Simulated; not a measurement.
# LaTiO3 (Pm-3m): Grüneisen parameters, part 2 of 2

Does LaTiO3 (Pm-3m) expand much on heating, by its phonons?

DFT PBEsol, scalar-relativistic, plane waves, PAW; PAW set soft_1.

So far, highest frequency on the path or at a solved wavevector (cm⁻¹): step 2 (phonons on a q mesh) 766.

### Step 4. Phonons at the other volume, volume ratio 0.97

The phonons are repeated at this volume on the same k and q meshes.

Input file input.yaml:

```yaml
crystal:
  lattice:
    - [3.8663637717, 0.0, 0.0]
    - [0.0, 3.8663637717, 0.0]
    - [0.0, 0.0, 3.8663637717]
  atoms:
    - { symbol: La, position: [0.0, 0.0, 0.0] }
    - { symbol: Ti, position: [0.5, 0.5, 0.5] }
    - { symbol: O, position: [0.5, 0.5, 0.0] }
    - { symbol: O, position: [0.0, 0.5, 0.5] }
    - { symbol: O, position: [0.5, 0.0, 0.5] }
kpoints:
  mp_grid: { grid: [12, 12, 12] }
hamiltonian:
  xc: pbesol
  pseudopotentials: { kind: paw, paw: { folder: soft_1 }, xc_functional: pbe }
scf:
  occupations: { method: methfessel_paxton, width: 0.2 }
output:
  eigenvalues: true
phonons:
  method: dfpt
  qmesh: [4, 4, 4]
  temperatures: { t_max: 1000, t_step: 50 }
  qpath:
    path:
      - [[0.0, 0.0, 0.0], [0.0, 0.5, 0.0], [0.5, 0.5, 0.0], [0.0, 0.0, 0.0], [0.5, 0.5, 0.5], [0.0, 0.5, 0.0]]
      - [[0.5, 0.5, 0.5], [0.5, 0.5, 0.0]]
    npoints: 10
```

Run with:

```sh
> dft run input.yaml --threads 4 --pin off --max-ram 10240MiB --backend cpu --events-out ev --progress --plain --runs-dir out
```

Numbers of over 12 decimals in the logs are rounded to 6 here.

Log:

```text
[...]
Crystal: 5 atoms, lattice volume = 57.797 Å³
Basis set: ecut = 420 eV, 1141 PW (Γ), exchange–correlation on 54×54×54 points (8 copies of the dense FFT grid, shifted against one another)
Bands: 26, of which v1, the nominal top of the filled ones, is band 21 counted from 1 (20 counted from 0)
Symmetry: 48 space group operations
k-points: 84 of 1728
[...]
SCF iter   1: F=—  HF=-10326.791691 eV  |F-HF|=—  |Δ(HF+E_count)|=         —  Δρ=5.94e-2  dr2=1.59e0  ethr=3.10e-3  ⟨swp⟩=5.9  Hψ=28529  notcnv=0  defer=5
[...]
SCF iter  11: F=-10326.664217 eV  HF=-10326.664217 eV  |F-HF|=0.00e0  |Δ(HF+E_count)|=  1.46e-11  S|Δr|=    0.00e0  Δρ=4.77e-8  dr2=9.11e-13  ethr=1.00e-12  ⟨swp⟩=11.2  Hψ=15280  notcnv=0
SCF 1 converged in 11 iterations: F = -10326.664217 eV  dr2 = 9.11e-13
[...]
NSCF: frozen V_eff on 84 k-points
[...]
SCF converged after 11 iterations
[...]
Free energy (F): -10326.664217 eV
[...]
Internal energy: -10326.668986 eV  (E = F + TS)
E sigma→0 (E₀):  -10326.665410 eV
Entropy (-TS):   0.004769 eV (0.954 meV/atom)
Fermi energy:    15.936195 eV
[...]
--- Band table (eV; the first three rows and the last of 84) ---
  k-point 0: bands = [... 17 lower, 12.1320, 12.1320, 12.1320, 15.0345, 15.0345, 15.0345, 15.6331, 15.6331, ... 16 higher]
  k-point 1: bands = [... 17 lower, 11.9086, 12.0863, 12.0863, 15.0497, 15.2026, 15.2026, 15.7417, 15.7789, ... 16 higher]
  k-point 2: bands = [... 17 lower, 11.3675, 11.9772, 11.9772, 15.0918, 15.6307, 15.6307, 16.0295, 16.1494, ... 16 higher]
  k-point 83: bands = [... 17 lower, 12.0216, 12.0216, 12.0216, 16.8877, 16.8877, 16.8877, 17.2306, 17.4457, ... 16 higher]
[...]
ASR residual: 1.921e-4 → 0.000e0 eV/Å²; symmetrization residual: 1.184e-6 eV/Å²
  ASR residual per site (eV/Å²): 3.04e-5 1.96e-5 1.92e-4 1.92e-4 1.92e-4
[...]
--- Phonons (arbitrary-q DFPT): 10 irreducible q on the 4×4×4 mesh ---
[...]
interpolated dispersion: 62 rows × 15 modes
[...]
```

It took 23 min on 4 threads of Intel Xeon 6975P-C (Granite Rapids), shared host; peak memory 6.5 GiB; 86 min of CPU time.

This step gave:

| Property | Result |
| --- | --- |
| sum-rule residual before enforcement | 1.92e-4 eV/Å² |
| lowest frequency on the path | -143.8 cm⁻¹ |
| highest frequency on the path or at a solved wavevector | 806.1 cm⁻¹ |
| highest optical mode at the zone centre (no LO-TO term) | 682.4 cm⁻¹ |
| lowest optical zone-centre mode | 100.8 cm⁻¹ |
| lowest mode on the q mesh (acoustic modes at Γ apart) | -143.8 cm⁻¹ |

Frequencies (cm⁻¹) solved at each irreducible wavevector; negative means imaginary. Frequencies by wavevector, by row:

```tsv
q in reciprocal lattice units	star	mode 1	mode 2	mode 3	mode 4	mode 13	mode 14	mode 15
0 0 0	1	0	0	0	100.8	682.4	682.4	682.4
0 0 0.25	6	49.4	49.4	107.7	114.6	677.3	677.3	694.8
0 0 -0.5	3	62	62	151.4	151.9	671.9	671.9	704.5
0 0.25 0.25	12	56.3	83.1	105.9	142.9	672.5	682.3	709.5
0 0.25 -0.5	12	58.9	82	97.4	124	667.1	679.6	733.9
0 -0.5 -0.5	3	-129.8	59.9	103.4	103.4	662.6	681.7	756.9
0.25 0.25 0.25	8	82.6	82.6	96	149.9	683.6	683.6	724.6
0.25 0.25 -0.5	12	69.1	82.5	83.4	111.6	681.8	691.1	754.1
0.25 -0.5 -0.5	6	-138.4	84.2	96.9	96.9	692.8	693.3	781
-0.5 -0.5 -0.5	1	-143.8	-143.8	-143.8	102.9	703	703	806.1
```

The highest optical mode at the zone centre (no LO-TO term) is 682.4 cm⁻¹, +44.4 cm⁻¹ against the base run.

### Step 5. Relaxing at another volume, volume ratio 1.03

The volume is scaled by 1.03 and held; symmetry leaves nothing to relax, so this is a single point. The modes can then be followed against volume.

input.yaml, the sections that differ from step 4:

```yaml
crystal:
  lattice:
    - [3.9444931806, 0.0, 0.0]
    - [0.0, 3.9444931806, 0.0]
    - [0.0, 0.0, 3.9444931806]
  atoms:
    - { symbol: La, position: [0.0, 0.0, 0.0] }
    - { symbol: Ti, position: [0.5, 0.5, 0.5] }
    - { symbol: O, position: [0.5, 0.5, 0.0] }
    - { symbol: O, position: [0.0, 0.5, 0.5] }
    - { symbol: O, position: [0.5, 0.0, 0.5] }
output:
  forces: true
  stress: true
  eigenvalues: true
# kpoints, hamiltonian, scf: as in step 4
# phonons: removed
```

Log:

```text
[...]
Crystal: 5 atoms, lattice volume = 61.372 Å³
Basis set: ecut = 420 eV, 1213 PW (Γ), exchange–correlation on 54×54×54 points (8 copies of the dense FFT grid, shifted against one another)
Bands: 26, of which v1, the nominal top of the filled ones, is band 21 counted from 1 (20 counted from 0)
Symmetry: 48 space group operations
[...]
k-points: 84 of 1728
[...]
k-point 0: bands = [... 17 lower, 11.1585, 11.1585, 11.1585, 14.0482, 14.0482, 14.0482, 14.6333, 14.6333, ... 6 higher]
  k-point 1: bands = [... 17 lower, 10.9490, 11.1160, 11.1160, 14.0620, 14.2001, 14.2001, 14.7318, 14.7656, ... 6 higher]
  k-point 2: bands = [... 17 lower, 10.4411, 11.0131, 11.0131, 14.0997, 14.5871, 14.5871, 14.9889, 15.0986, ... 6 higher]
  k-point 83: bands = [... 17 lower, 11.1289, 11.1289, 11.1289, 15.6865, 15.6865, 15.6865, 15.9868, 16.1756, ... 6 higher]
[key lines of the parts left out:]
SCF converged after 10 iterations
Free energy (F): -10326.667805 eV
Fermi energy:    14.871728 eV
P = ⅓ Tr σ = -5.5734 GPa (-55.734 kbar)
```

Wall time 1.7 s (4 threads); peak memory 0.52 GiB.

Numbers from this step:

- pressure: -5.573 GPa
- volume per atom: 12.27 Å³

The run ends at a pressure of -5.57 GPa.

### Step 6. Phonons at the other volume, volume ratio 1.03

The phonons are repeated at this volume on the same k and q meshes.

Edit input.yaml of step 5 so:

```diff
@@ -19,4 +19,11 @@
 output:
-  forces: true
-  stress: true
   eigenvalues: true
+phonons:
+  method: dfpt
+  qmesh: [4, 4, 4]
+  temperatures: { t_max: 1000, t_step: 50 }
+  qpath:
+    path:
+      - [[0.0, 0.0, 0.0], [0.0, 0.5, 0.0], [0.5, 0.5, 0.0], [0.0, 0.0, 0.0], [0.5, 0.5, 0.5], [0.0, 0.5, 0.0]]
+      - [[0.5, 0.5, 0.5], [0.5, 0.5, 0.0]]
+    npoints: 10
```

Log:

```text
[...]
Crystal: 5 atoms, lattice volume = 61.372 Å³
Basis set: ecut = 420 eV, 1213 PW (Γ), exchange–correlation on 54×54×54 points (8 copies of the dense FFT grid, shifted against one another)
Bands: 26, of which v1, the nominal top of the filled ones, is band 21 counted from 1 (20 counted from 0)
Symmetry: 48 space group operations
k-points: 84 of 1728
[...]
k-point 83: bands = [... 17 lower, 11.1290, 11.1290, 11.1290, 15.6867, 15.6867, 15.6867, 15.9870, 16.1758, ... 16 higher]
[...]
ASR residual: 1.259e-4 → 0.000e0 eV/Å²; symmetrization residual: 9.815e-7 eV/Å²
  ASR residual per site (eV/Å²): 1.68e-5 1.26e-4 1.15e-4 1.15e-4 1.15e-4
[...]
--- Phonons (arbitrary-q DFPT): 10 irreducible q on the 4×4×4 mesh ---
[...]
interpolated dispersion: 62 rows × 15 modes
[...]
[key lines of the parts left out:]
SCF converged after 12 iterations
Free energy (F): -10326.667805 eV
Fermi energy:    14.871758 eV
```

It took 24 min on 4 threads; peak memory 7 GiB.

Numbers from this step:

```
sum-rule residual before enforcement                    : 1.26e-4 eV/Å²
lowest frequency on the path                            : -147.2 cm⁻¹
highest frequency on the path or at a solved wavevector : 727.3 cm⁻¹
highest optical mode at the zone centre (no LO-TO term) : 595.7 cm⁻¹
lowest optical zone-centre mode                         : 38.53 cm⁻¹
lowest mode on the q mesh (acoustic modes at Γ apart)   : -147.2 cm⁻¹
```

The highest optical mode at the zone centre (no LO-TO term) is 595.7 cm⁻¹, -42.3 cm⁻¹ against the base run.

### Step 7. Grüneisen parameters

The Grüneisen parameter of a mode is minus the logarithmic change of its frequency with volume, −d ln ω / d ln V; weighted by heat capacity it gives the expansion.

This step gave:

```
bulk modulus : 202.1 GPa
```

The phonon branches at the labelled points (cm⁻¹):

```tsv
point	branch 1	branch 2	branch 3	branch 4	branch 12	branch 13	branch 14	branch 15
Γ	0	0	0	75	370	638	638	638
halfway	41	41	98	98	404	633	633	653
X	46	46	143	144	452	627	627	663
halfway	44	64	90	115	443	622	637	692
M	-133	46	91	91	420	617	640	716
halfway	44	72	97	130	406	628	639	668
Γ	0	0	0	75	370	638	638	638
halfway	70	70	86	137	404	640	640	683
R	-146	-146	-146	89	397	662	662	766
halfway	55	68	72	101	435	639	648	713
X	46	46	143	144	452	627	627	663
jump to R	-146	-146	-146	89	397	662	662	766
halfway	-141	72	82	82	414	650	651	740
M	-133	46	91	91	420	617	640	716
```

The same for volume x 0.97:

```tsv
point	branch 1	branch 2	branch 3	branch 4	branch 12	branch 13	branch 14	branch 15
Γ	0	0	0	101	375	682	682	682
X	62	62	151	152	464	672	672	704
M	-130	60	103	103	434	663	682	757
Γ	0	0	0	101	375	682	682	682
R	-144	-144	-144	103	408	703	703	806
X	62	62	151	152	464	672	672	704
R	-144	-144	-144	103	408	703	703	806
M	-130	60	103	103	434	663	682	757
```

The same for volume x 1.03:

```tsv
point	branch 1	branch 2	branch 3	branch 4	branch 12	branch 13	branch 14	branch 15
Γ	0	0	0	38	364	596	596	596
X	24	24	135	136	442	584	584	623
M	-136	29	77	77	408	573	599	677
Γ	0	0	0	38	364	596	596	596
R	-147	-147	-147	74	388	622	622	727
X	24	24	135	136	442	584	584	623
R	-147	-147	-147	74	388	622	622	727
M	-136	29	77	77	408	573	599	677
```

### Step 8. What came out

- bulk modulus: 202 GPa

What this shows: No expansion is given, because modes are imaginary at one volume or more. The highest optical mode at Γ goes from 682 to 596 cm⁻¹ as the cell grows, a Grüneisen parameter of 2.26. Branches are matched by rank, so values near crossings are rough. With no gap, or one that is small against the smearing, the frequencies hang on the k mesh and the smearing, most of all near Kohn anomalies. The phonon runs are without spin polarisation, although the cell has an odd electron count. Spin-orbit coupling is left out, which can matter for the heavy elements here. The PAW files were made for PBE and serve the other functionals too. A phonon run warned that its eigensolver left some bands unconverged in a pass.

[Logs are printed without paths, hosts, clocks, repeated set-up lines and the standing remarks that a program may print on its own settings, such as how far it seeks lower states.]

[Hosts, paths, dates, database ids (printed as entryN), source tags and the programs' standing remarks are cut or masked in the printed files.]
